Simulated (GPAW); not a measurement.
# Calculated records

**How the form of the self-energy moves the gap of TlCl (Pm-3m)**

Symmetry: Pm-3m, No. 221, cubic system. The conventional cell has a = 3.834 Å, b = 3.834 Å, c = 3.834 Å, α = 90.00°, β = 90.00°, γ = 90.00°. Nearest to Tl lie 8 Cl at 3.32 Å. Cl has 8 Tl at 3.32 Å nearest. Farther neighbours and most contacts between anions are not listed.

```
Tl Cl
1.0
     3.83400    0.00000    0.00000
     0.00000    3.83400    0.00000
     0.00000    0.00000    3.83400
Tl Cl
1 1
Cartesian
  0.0000 0.0000 0.0000
  1.9170 1.9170 1.9170
```

```yaml
method: DFT, LDA, plane waves, PAW (and 3 further levels or steps)
program: GPAW 26.7.0
settings_of_one_run: cutoff 450 eV, GPAW PAW setups 1.2.1 data release, 4×4×4 k-mesh, nbands 371
cost: 6 runs, 11 min in all on 4 MPI ranks of Intel Xeon 6975P-C (Granite Rapids), shared host (the runs of this entry)
notes: The database entry behind the starting cell differs from later determinations by our own check (0.1 to 0.3 % short, probably kX units). The cell and positions come from the Crystallography Open Database and are kept as given unless a step says otherwise. Limits: no spin-orbit coupling. Bands and cutoff are finite, so the gap is not at the basis limit. The miss can reach some tenths of an eV and take either sign; the mesh is an error of its own. The program warns of a poor linear fit in the extrapolation of some level, so the extrapolated values are rough. The 4×4×4 mesh is coarse for this cell, which bears on the long-range parts of exchange and screening.
g0w0_godby_needs_plasmon_pole: 3.019 eV
one_shot_hse06: 2.849 eV
g0w0_extrapolated_in_the_cutoff: 3.241 eV
one_shot_pbe0: 3.566 eV
g0w0_full_frequency_hilbert_transform: 3.018 eV
known_limits: not at the basis limit; no spin-orbit coupling; coarse k mesh
```

One-shot HSE06: −0.170 eV against G0W0, Godby-Needs plasmon pole. G0W0, extrapolated in the cutoff: +0.222 eV against G0W0, Godby-Needs plasmon pole, at other bands or cutoff, so not like for like.

[Paths, hosts, dates, memory and timing lines, banners, echoed tables and standing remarks are left out of the program output.]

[Logs are printed without paths, hosts, clocks, repeated set-up lines and the standing remarks that a program may print on its own settings, such as how far it seeks lower states.]

[Runs of the session that timed out or met a known fault of the program may be left out.]

[Hosts, paths, dates, database ids (printed as entryN), source tags and the programs' standing remarks are cut or masked in the printed files.]
